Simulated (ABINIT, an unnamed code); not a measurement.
# Excitons of NaHO (R3m): kernels and approximations, part 2 of 3

Wanted: excitons and ε₂ of NaHO (R3m), with cost.

ABINIT 10.8.3.22 (patched build) and the unnamed code; LDA and many-body steps on it, plane waves. Known limits of the many-body steps: not at the basis limit; coarse k mesh; bindings not settled in the k mesh.

So far. Step 5 (Excitons): The lowest state lies at 4.538 eV, 1.469 eV under the direct gap. Step 6 (Triplet (no exchange term)): The lowest triplet lies at 4.486 eV; without spin-orbit coupling triplets are dark, so no spectrum is read.

## (7) Beyond Tamm-Dancoff

Level of this step: Bethe-Salpeter equation on LDA with a scissors shift, plane waves, norm-conserving pseudopotentials (ABINIT).

File run.abi:

```
acell 3*1.0 Angstrom
rprim 
  1.905653384186 1.100229494321 2.540512334809
  -1.905653384186 1.100229494321 2.540512334809
  -0.000000000000 -2.200458988704 2.540512334782
ntypat 3
znucl 11 1 8
natom 3
typat 1 2 3
xred 
  0.014030000000 0.014030000000 0.014030000000
  0.613306000000 0.613306000000 0.613306000000
  0.485869000000 0.485869000000 0.485869000000
pp_dirpath "pseudos"
pseudos "Na.upf, H.upf, O.upf"
ecut 38
ngkpt 4 4 4
nshiftk 1
shiftk 0 0 0
kptopt 1
chksymbreak 0
istwfk *1
occopt 1
irdwfk 1
optdriver 99
bs_calctype 1
mbpt_sciss 2.932 eV
bs_loband 7
nband 10
bs_exchange_term 1
bs_coulomb_term 11
bs_coupling 1
bs_algorithm 1
bs_freq_mesh 0 10 0.1 eV
zcut 0.15 eV
ecuteps 3.6
ecutwfn 19
inclvkb 2
irdscr 1
indata_prefix "in"
outdata_prefix "out"
tmpdata_prefix "tmp"
```

On the command line:

```console
$ abinit run.abi > log
```

Numbers of over 12 decimals in the logs are rounded to 6 here.

The log of the run:

```text
.Version 10.8.3.22 of ABINIT. v10.8.2 released Aug 2026.

 Symmetries : space group R3 m (#160); Bravais hR (rhombohedral)
[... echo of the input left out ...]
== DATASET  1 ==================================================================
-   mpi_nproc: 1, omp_nthreads: -1 (-1 if OMP is not activated)

--- !DatasetInfo
iteration_state: {dtset: 1, }
dimensions: {natom: 3, nkpt: 13, mband: 10, nsppol: 1, nspinor: 1, nspden: 1, mpw: 864, }
cutoff_energies: {ecut:  19.0, pawecutdg:  -1.0, }
electrons: {nelect:   1.60000000E+01, charge:   0.00000000E+00, occopt:   1.00000000E+00, tsmear:   1.00000000E-02, }

 Exciton: Calculation of dielectric properties by solving the Bethe-Salpeter equation
 in frequency domain and reciprocal space on a transitions basis set.
 Based on a program developed by L. Reining, V. Olevano, F. Sottile,
 S. Albrecht, and G. Onida. Incorporated in ABINIT by M. Giantomassi.

.Using double precision arithmetic ; gwpc =  8

[... cell and pseudopotentials left out ...]
--------------------------------------------------------------------------------

 ==== K-mesh for the wavefunctions ====
 Number of points in the irreducible wedge :    13
[... list of points left out ...]
 Together with  6 symmetry operations and time-reversal symmetry
 yields    64 points in the full Brillouin Zone.

 ==== Q-mesh for the screening function ====
 Number of points in the irreducible wedge :    13
[... list of points left out ...]
 Together with  6 symmetry operations and time-reversal symmetry
 yields    64 points in the full Brillouin Zone.

 vcoul_init : cutoff-mode = AUXILIARY_FUNCTION
 q-points for optical limit:   1
     1)      0.000010    0.000020    0.000030
 setmesh: FFT mesh size selected  =    18x   18x   18
          total number of points  =         5832

[...]
q = (  0.000000  0.910955  0.000000) [r.l.u.]
 q = (  0.000000  0.000000  0.910955) [r.l.u.]
 q = (  0.573143 -0.573143 -0.000000) [r.l.u.]
 q = (  0.330904  0.330904 -0.661808) [r.l.u.]
 q = (  0.764083  0.764083  0.764083) [r.l.u.]
 Number of electrons calculated from density =   15.9624; Expected =   16.0000
 average of density, n =  0.074012
 r_s =    1.4775
 omega_plasma =   26.2426 [eV]

. Writing resonant excitonic Hamiltonian on file out_BSR; file size=   0.00 [Gb].
. Writing coupling excitonic Hamiltonian on file out_BSC; file size=   0.00 [Gb].
. Direct diagonalization of the full excitonic Hamiltonian, Matrix size= 512
. Using LAPACK sequential version to solve FHv = ev with H positive definite.
 First excitonic eigenvalue:    4.54 [eV].
 Last  excitonic eigenvalue:   14.47 [eV].

 GW  direct gap       6.01  0.00 [eV]
 EXC direct gap       4.54  0.00 [eV]
 EXC binding energy   1.47  0.00 [eV]

 Excitonic eigenvalues up to the GW energy gap [eV]
257 (  4.54  0.00)
258 (  4.54  0.00)
259 (  5.94  0.00)
260 (  5.94  0.00)

 Macroscopic dielectric function:
 omega [eV] <KS_RPA_nlf>  <GW_RPA_nlf>  <BSE>
   0.0000   2.0321   0.0000   1.6890   0.0000   1.9459   0.0000
   0.1000   2.0325   0.0012   1.6891   0.0003   1.9462   0.0008
   0.2000   2.0336   0.0024   1.6894   0.0005   1.9470   0.0016
[...]
0.8000   2.0586   0.0105   1.6947   0.0022   1.9628   0.0065
   0.9000   2.0661   0.0121   1.6963   0.0024   1.9675   0.0074

 Writing KS-RPA macroscopic dielectric function without local fields to file: out_RPA_NLF_MDF
 Writing GW-RPA macroscopic dielectric function without local fields to file: out_GW_NLF_MDF
 Writing EXC Macroscopic dielectric function to file: out_EXC_MDF

== END DATASET(S) ==============================================================
================================================================================

 -outvars: echo values of variables after computation  --------
           etotal      0.0000000000E+00
            nband          10
             nkpt          13
          spgroup         160
 [... the other variables as echoed above ...]

 Calculation completed.
```

Hardware: 1 MPI rank of Arm Neoverse V2, shared host.

This step gave:

| Item | Value |
| --- | --- |
| direct gap of the transition levels | 6.007 eV |
| transitions in the window | 256 |
| lowest state | 4.54 eV |
| binding of the lowest state below the direct gap | 1.467 eV |
| Coulomb term of one mesh cell | 1.366 eV |

The binding is 1.1 times the screened Coulomb term of one mesh cell (1.37 eV), so it is not shown settled.

The lowest state lies at 4.540 eV, 1.467 eV under the direct gap.

The ε₂ has structure finer than the step of the table below, so its rows give means over 0.5 eV, whole bins alone (the curve runs from 0 to 10 eV). Peaks (eV: height): BSE 4.50: 3.88, 5.90: 3.36, 7.20: 1.55, 9.00: 2.40, 9.90: 1.66; no electron-hole interaction 6.00: 1.80, 7.70: 2.12, 8.50: 1.91; Kohn-Sham, no shift 3.10: 1.75, 4.70: 2.04, 5.60: 1.98, 7.60: 2.97, 8.30: 2.10.

Mean over the three Cartesian directions of q; broadening 0.15 eV; transition window only. Limits: finite bands, cutoff and mesh; coarse k mesh; exciton not shown settled in the k mesh. ε₂ against photon energy; means over each step:

```csv
photon energy (eV),BSE,no electron-hole interaction,"Kohn-Sham, no shift"
0.5,0.00362,0.00124,0.00570
1.0,0.00767,0.00255,0.0128
1.5,0.0127,0.00397,0.0239
2.0,0.0198,0.00564,0.0486
2.5,0.0311,0.00772,0.160
3.0,0.0527,0.0104,1.06
3.5,0.109,0.0142,0.335
4.0,0.406,0.0202,0.182
4.5,2.50,0.0312,0.916
5.0,0.650,0.0591,0.971
5.5,0.648,0.211,1.36
6.0,2.18,1.10,1.53
6.5,0.491,0.263,1.04
7.0,0.976,0.203,0.589
7.5,1.09,1.13,2.08
8.0,0.642,0.813,1.30
8.5,0.938,1.53,1.55
9.0,1.95,1.44,0.838
9.5,1.12,0.978,1.17
```

## (8) RPA with local fields (no direct term)

run.abi, as its differences from that of step 7:

```diff
@@ -27,9 +27,9 @@
 mbpt_sciss 2.932 eV
-bs_loband 7
+bs_loband 6
 nband 10
 bs_exchange_term 1
-bs_coulomb_term 11
-bs_coupling 1
-bs_algorithm 1
-bs_freq_mesh 0 10 0.1 eV
+bs_coulomb_term 0
+bs_coupling 0
+bs_algorithm 2
+bs_freq_mesh 0 12 0.1 eV
 zcut 0.15 eV
@@ -39,2 +39,4 @@
 irdscr 1
+bs_haydock_niter 300
+bs_haydock_tol -0.02 0
 indata_prefix "in"
```

On the command line:

```console
$ abinit run.abi > log
```

The log of the run:

```text
.Version 10.8.3.22 of ABINIT. v10.8.2 released Aug 2026.

 Symmetries : space group R3 m (#160); Bravais hR (rhombohedral)
[... echo of the input left out ...]
== DATASET  1 ==================================================================
-   mpi_nproc: 1, omp_nthreads: -1 (-1 if OMP is not activated)

--- !DatasetInfo
iteration_state: {dtset: 1, }
dimensions: {natom: 3, nkpt: 13, mband: 10, nsppol: 1, nspinor: 1, nspden: 1, mpw: 864, }
cutoff_energies: {ecut:  19.0, pawecutdg:  -1.0, }
[...]
0.1000   2.1891   0.0012   1.8119   0.0003   1.7961   0.0003
   0.2000   2.1904   0.0025   1.8122   0.0006   1.7963   0.0005
[...]
0.8000   2.2162   0.0109   1.8180   0.0023   1.8018   0.0022
   0.9000   2.2240   0.0125   1.8196   0.0026   1.8034   0.0025

== END DATASET(S) ==============================================================
================================================================================

 -outvars: echo values of variables after computation  --------
           etotal      0.0000000000E+00
            nband          10
             nkpt          13
          spgroup         160
 [... the other variables as echoed above ...]

 Calculation completed.
```

This step gave:

- direct gap of the transition levels: 6.007 eV
- transitions in the window: 384

## (9) Dielectric constant by perturbation theory

This step: unnamed code; DFT, LDA, linear response to an electric field, plane waves, PAW.

The response to a uniform field gives ε∞, a yardstick for the screening that GW builds on its mesh.

File input.yaml:

```yaml
crystal:
  lattice:
    - [1.9056533842, 1.1002294943, 2.5405123348]
    - [-1.9056533842, 1.1002294943, 2.5405123348]
    - [0.0, -2.2004589887, 2.5405123348]
  atoms:
    - { symbol: Na, position: [0.01403, 0.01403, 0.01403] }
    - { symbol: H, position: [0.613306, 0.613306, 0.613306] }
    - { symbol: O, position: [0.485869, 0.485869, 0.485869] }
kpoints:
  mp_grid: { grid: [8, 8, 8] }
hamiltonian:
  xc: lda
scf:
  occupations: { method: fixed }
dielectric: {}
```

On the command line:

```console
$ dft run input.yaml --threads 1 --pin off --max-ram 1382MiB --backend cpu --events-out ev --progress --plain --runs-dir out
```

The log of the run:

```text
Engine: dft, aarch64-unknown-linux-gnu
Pseudopotentials: kind: paw
Pseudopotential: Na, paw, valence charge 9, recommended cutoff 420 eV (normal), Na.paw
Pseudopotential: H, paw, valence charge 1, recommended cutoff 420 eV (normal), H.paw
Pseudopotential: O, paw, valence charge 6, recommended cutoff 420 eV (normal), O.paw
Functional definition: SPW92
  exchange = slater_x
  correlation = pw_c
[...]
0.00000    1.03522    0.00000
         0.00000    0.00000    1.01149
    site 1:
         0.35595    0.00000   -0.00000
         0.00000    0.35595    0.00000
         0.00000    0.00000    0.12694
    site 2:
        -1.39117    0.00000    0.00000
         0.00000   -1.39117   -0.00000
         0.00000   -0.00000   -1.13843
  Z* charge neutrality: 1.806e-5 e pre-enforcement
  k-mesh period / interband length: 30.5 Å / 1.47 Å = 20.70 at k = (0.0000, 0.0000, 0.0000), direct gap 3.068 eV — 14 or more, which is no proof of convergence
[key lines of the parts left out:]
SCF converged after 7 iterations
Free energy (F): -2038.816758 eV
Fermi energy:    1.387639 eV
```

It took 18 s on 1 thread; peak memory 0.38 GiB.

The field response gives a mean ε∞ of 2.50, which the model screening below takes as its input.

## (10) Model screening

This step: ABINIT 10.8.3.22 (patched build); Bethe-Salpeter equation on LDA with a scissors shift, plane waves, norm-conserving pseudopotentials.

run.abi, as its differences from that of step 8:

```diff
@@ -30,3 +30,3 @@
 bs_exchange_term 1
-bs_coulomb_term 0
+bs_coulomb_term 21
 bs_coupling 0
@@ -38,3 +38,4 @@
 inclvkb 2
-irdscr 1
+mdf_epsinf 2.5
+irdden 1
 bs_haydock_niter 300
```

On the command line:

```console
$ abinit run.abi > log
```

The log of the run:

```text
.Version 10.8.3.22 of ABINIT. v10.8.2 released Aug 2026.

 Symmetries : space group R3 m (#160); Bravais hR (rhombohedral)
[... echo of the input left out ...]
== DATASET  1 ==================================================================
-   mpi_nproc: 1, omp_nthreads: -1 (-1 if OMP is not activated)

--- !DatasetInfo
iteration_state: {dtset: 1, }
dimensions: {natom: 3, nkpt: 13, mband: 10, nsppol: 1, nspinor: 1, nspden: 1, mpw: 864, }
cutoff_energies: {ecut:  19.0, pawecutdg:  -1.0, }
[...]
0.1000   2.1891   0.0012   1.8119   0.0003   2.0825   0.0008
   0.2000   2.1904   0.0025   1.8122   0.0006   2.0833   0.0015
[...]
0.8000   2.2162   0.0109   1.8180   0.0023   2.0990   0.0064
   0.9000   2.2240   0.0125   1.8196   0.0026   2.1035   0.0073

== END DATASET(S) ==============================================================
================================================================================

 -outvars: echo values of variables after computation  --------
           etotal      0.0000000000E+00
            nband          10
             nkpt          13
          spgroup         160
 [... the other variables as echoed above ...]

 Calculation completed.
```

This step gave:

- direct gap of the transition levels: 6.007 eV
- transitions in the window: 384
- Coulomb term of one mesh cell: 1.290 eV

The ε₂ has structure finer than the step of the table below, so its rows give means over 0.5 eV, whole bins alone (the curve runs from 0 to 11.9 eV). Peaks (eV: height): BSE 4.60: 3.79, 6.00: 3.47, 7.30: 2.12, 9.00: 3.40, 10.00: 1.68, 11.50: 2.05; no electron-hole interaction 6.00: 1.80, 7.70: 2.13, 8.50: 1.93, 10.50: 3.07, 11.30: 2.88; Kohn-Sham, no shift 3.10: 1.75, 4.70: 2.05, 5.60: 2.00, 7.60: 3.02, 8.30: 2.92, 10.00: 3.04, 11.30: 1.72.

Mean over the three Cartesian directions of q; broadening 0.15 eV; transition window only. Limits: finite bands, cutoff and mesh; coarse k mesh; exciton not shown settled in the k mesh. ε₂ against photon energy; means over each step:

```csv
photon energy (eV),BSE,no electron-hole interaction,"Kohn-Sham, no shift"
0.5,0.00368,0.00137,0.00599
1.0,0.00773,0.00281,0.0134
1.5,0.0127,0.00438,0.0248
2.0,0.0194,0.00619,0.0499
2.5,0.0298,0.00840,0.161
3.0,0.0485,0.0113,1.06
3.5,0.0930,0.0153,0.337
4.0,0.283,0.0215,0.186
4.5,2.16,0.0328,0.922
5.0,0.923,0.0609,0.979
5.5,0.496,0.214,1.38
6.0,2.23,1.11,1.61
6.5,0.665,0.266,1.21
7.0,1.21,0.207,0.625
7.5,1.61,1.13,2.13
8.0,1.13,0.822,1.55
8.5,0.983,1.55,1.99
9.0,2.62,1.55,1.01
9.5,1.65,1.12,1.49
10.0,1.40,0.673,2.46
10.5,0.874,2.20,1.63
11.0,1.29,1.69,1.07
11.5,1.72,1.78,1.11
```

## (11) Empty states on the mesh, 6×6×6 mesh, 23 bands

This step: DFT, LDA, plane waves, norm-conserving pseudopotentials.

File run.abi:

```
acell 3*1.0 Angstrom
rprim 
  1.905653384186 1.100229494321 2.540512334809
  -1.905653384186 1.100229494321 2.540512334809
  -0.000000000000 -2.200458988704 2.540512334782
ntypat 3
znucl 11 1 8
natom 3
typat 1 2 3
xred 
  0.014030000000 0.014030000000 0.014030000000
  0.613306000000 0.613306000000 0.613306000000
  0.485869000000 0.485869000000 0.485869000000
pp_dirpath "pseudos"
pseudos "Na.upf, H.upf, O.upf"
ecut 38
ngkpt 6 6 6
nshiftk 1
shiftk 0.11 0.21 0.31
kptopt 3
chksymbreak 0
iscf -2
irdden 1
istwfk *1
nband 23
nbdbuf 4
tolwfr 1e-09
nstep 60
prtvol 0
indata_prefix "in"
outdata_prefix "out"
tmpdata_prefix "tmp"
```

On the command line:

```console
$ abinit run.abi > log
```

The log of the run:

```text
.Version 10.8.3.22 of ABINIT. v10.8.2 released Aug 2026.

 Symmetries : space group R3 m (#160); Bravais hR (rhombohedral)
[... echo of the input left out ...]
== DATASET  1 ==================================================================
-   mpi_nproc: 1, omp_nthreads: -1 (-1 if OMP is not activated)

--- !DatasetInfo
iteration_state: {dtset: 1, }
dimensions: {natom: 3, nkpt: 216, mband: 23, nsppol: 1, nspinor: 1, nspden: 1, mpw: 2429, }
cutoff_energies: {ecut:  38.0, pawecutdg:  -1.0, }
[...]
-1.81050   -0.79967   -0.79963   -0.79893   -0.64429   -0.14721   -0.02686   -0.02607
   0.09033    0.43972    0.44769    0.46000    0.60105    0.62723    0.63609    0.71143
   0.71592    0.82337    0.93537    0.94506    0.95969    1.06663    1.26050
 prteigrs : prtvol=0 or 1, do not print more k-points.

== END DATASET(S) ==============================================================
================================================================================

 -outvars: echo values of variables after computation  --------
            nband          23
             nkpt         216
          spgroup         160
 [... the other variables as echoed above ...]

 Calculation completed.
```

This step gave:

```
gap                                                           : 3.167 eV
k of the valence top                                          : 0.0183, 0.035, 0.0517
k of the conduction bottom                                    : 0.0183, 0.035, 0.0517
least direct gap                                              : 3.167 eV
k points computed                                             : 216
lowest point of the top converged band, above the valence top : 23.92 eV
```

On this mesh the gap is 3.167 eV.

## (12) Denser, shifted k mesh (6×6×6)

This step: Bethe-Salpeter equation on LDA with a scissors shift, plane waves, norm-conserving pseudopotentials.

run.abi, as its differences from that of step 11:

```diff
@@ -21,10 +21,23 @@
 chksymbreak 0
-iscf -2
+istwfk *1
+occopt 1
+irdwfk 1
+optdriver 99
+bs_calctype 1
+mbpt_sciss 2.932 eV
+bs_loband 6
+nband 10
+bs_exchange_term 1
+bs_coulomb_term 21
+bs_coupling 0
+bs_algorithm 2
+bs_freq_mesh 0 12 0.1 eV
+zcut 0.15 eV
+ecuteps 3
+ecutwfn 19
+inclvkb 2
+mdf_epsinf 2.5
 irdden 1
-istwfk *1
-nband 23
-nbdbuf 4
-tolwfr 1e-09
-nstep 60
-prtvol 0
+bs_haydock_niter 300
+bs_haydock_tol -0.02 0
 indata_prefix "in"
```

On the command line:

```console
$ abinit run.abi > log
```

The log of the run:

```text
.Version 10.8.3.22 of ABINIT. v10.8.2 released Aug 2026.

 Symmetries : space group R3 m (#160); Bravais hR (rhombohedral)
[... echo of the input left out ...]
== DATASET  1 ==================================================================
-   mpi_nproc: 1, omp_nthreads: -1 (-1 if OMP is not activated)

--- !DatasetInfo
iteration_state: {dtset: 1, }
dimensions: {natom: 3, nkpt: 216, mband: 10, nsppol: 1, nspinor: 1, nspden: 1, mpw: 862, }
cutoff_energies: {ecut:  19.0, pawecutdg:  -1.0, }
[...]
0.1000   2.0983   0.0009   1.7659   0.0002   2.0359   0.0007
   0.2000   2.0992   0.0018   1.7662   0.0005   2.0366   0.0014
[...]
0.8000   2.1181   0.0078   1.7711   0.0020   2.0504   0.0056
   0.9000   2.1236   0.0089   1.7726   0.0023   2.0543   0.0064

== END DATASET(S) ==============================================================
================================================================================

 -outvars: echo values of variables after computation  --------
           etotal      0.0000000000E+00
            nband          10
             nkpt         216
          spgroup         160
 [... the other variables as echoed above ...]

 Calculation completed.
```

Numbers from this step:

* direct gap of the transition levels: 6.100 eV
* transitions in the window: 1296
* Coulomb term of one mesh cell: 0.8603 eV

The ε₂ has structure finer than the step of the table below, so its rows give means over 0.5 eV, whole bins alone (the curve runs from 0 to 11.9 eV). Peaks (eV: height): BSE 5.00: 3.75, 5.60: 2.17, 8.10: 3.03, 11.20: 1.71; no electron-hole interaction 6.10: 0.551, 6.90: 1.01, 10.70: 1.73; Kohn-Sham, no shift 4.00: 1.02, 7.80: 1.73, 10.20: 2.36.

Mean over the three Cartesian directions of q; broadening 0.15 eV; transition window only. Limits: finite bands, cutoff and mesh; exciton not shown settled in the k mesh. The ε₂ by photon energy; means over each step:

```csv
photon energy (eV),BSE,no electron-hole interaction,"Kohn-Sham, no shift"
0.5,0.00325,0.00119,0.00443
1.0,0.00677,0.00243,0.00950
1.5,0.0110,0.00377,0.0164
2.0,0.0164,0.00529,0.0280
2.5,0.0241,0.00708,0.0588
3.0,0.0366,0.00928,0.294
3.5,0.0601,0.0122,0.371
4.0,0.119,0.0163,0.871
4.5,0.417,0.0227,0.750
5.0,2.48,0.0347,0.965
5.5,1.64,0.0720,0.985
6.0,0.872,0.339,1.11
6.5,0.780,0.401,1.43
7.0,1.00,0.904,1.38
7.5,1.15,0.757,1.65
8.0,2.51,0.983,1.66
8.5,2.08,0.987,1.61
9.0,1.87,1.17,1.23
9.5,1.17,1.43,1.62
10.0,1.08,1.40,2.26
10.5,1.22,1.67,1.84
11.0,1.28,1.64,1.05
11.5,1.15,1.60,0.870
```

## (13) Empty states on the mesh, 6×6×6 mesh, 23 bands

This step: DFT, LDA, plane waves, norm-conserving pseudopotentials.

run.abi, as its differences from that of step 12:

```diff
@@ -21,23 +21,10 @@
 chksymbreak 0
+iscf -2
+irdden 1
 istwfk *1
-occopt 1
-irdwfk 1
-optdriver 99
-bs_calctype 1
-mbpt_sciss 2.932 eV
-bs_loband 6
-nband 10
-bs_exchange_term 1
-bs_coulomb_term 21
-bs_coupling 0
-bs_algorithm 2
-bs_freq_mesh 0 12 0.1 eV
-zcut 0.15 eV
-ecuteps 3
-ecutwfn 19
-inclvkb 2
-mdf_epsinf 2.5
-irdden 1
-bs_haydock_niter 300
-bs_haydock_tol -0.02 0
+nband 23
+nbdbuf 4
+tolwfr 1e-09
+nstep 60
+prtvol 0
 indata_prefix "in"
```

On the command line:

```console
$ abinit run.abi > log
```

The log of the run:

```text
.Version 10.8.3.22 of ABINIT. v10.8.2 released Aug 2026.

 Symmetries : space group R3 m (#160); Bravais hR (rhombohedral)
[... echo of the input left out ...]
== DATASET  1 ==================================================================
-   mpi_nproc: 1, omp_nthreads: -1 (-1 if OMP is not activated)

--- !DatasetInfo
iteration_state: {dtset: 1, }
dimensions: {natom: 3, nkpt: 216, mband: 23, nsppol: 1, nspinor: 1, nspden: 1, mpw: 2429, }
cutoff_energies: {ecut:  38.0, pawecutdg:  -1.0, }
[...]
-1.81050   -0.79967   -0.79963   -0.79893   -0.64429   -0.14721   -0.02686   -0.02607
   0.09033    0.43972    0.44769    0.46000    0.60105    0.62723    0.63609    0.71143
   0.71592    0.82337    0.93537    0.94506    0.95969    1.06663    1.26050
 prteigrs : prtvol=0 or 1, do not print more k-points.

== END DATASET(S) ==============================================================
================================================================================

 -outvars: echo values of variables after computation  --------
            nband          23
             nkpt         216
          spgroup         160
 [... the other variables as echoed above ...]

 Calculation completed.
```

This step gave:

```
gap                                                           : 3.167 eV
k of the valence top                                          : 0.0183, 0.035, 0.0517
k of the conduction bottom                                    : 0.0183, 0.035, 0.0517
least direct gap                                              : 3.167 eV
k points computed                                             : 216
lowest point of the top converged band, above the valence top : 23.92 eV
```

On this mesh the gap is 3.167 eV.

[end of part 2 of 3]

[Paths, hosts, dates, memory and timing lines, banners, echoed tables and standing remarks are left out of the program output.]

[Logs are printed without paths, hosts, clocks, repeated set-up lines and the standing remarks that a program may print on its own settings, such as how far it seeks lower states.]

[Runs of the session that timed out or met a known fault of the program may be left out.]

[Hosts, paths, dates, database ids (printed as entryN), source tags and the programs' standing remarks are cut or masked in the printed files.]

[G0W0 gaps are taken among the corrected bands and points alone; a level outside them can change the order at an edge.]

[Where the unnamed code stands beside ABINIT at settings called matched, ABINIT's density can come from a denser mesh and the files from another edition; pairs whose starting gaps differed by over 0.03 eV were left out, so agreement reads better than it is.]
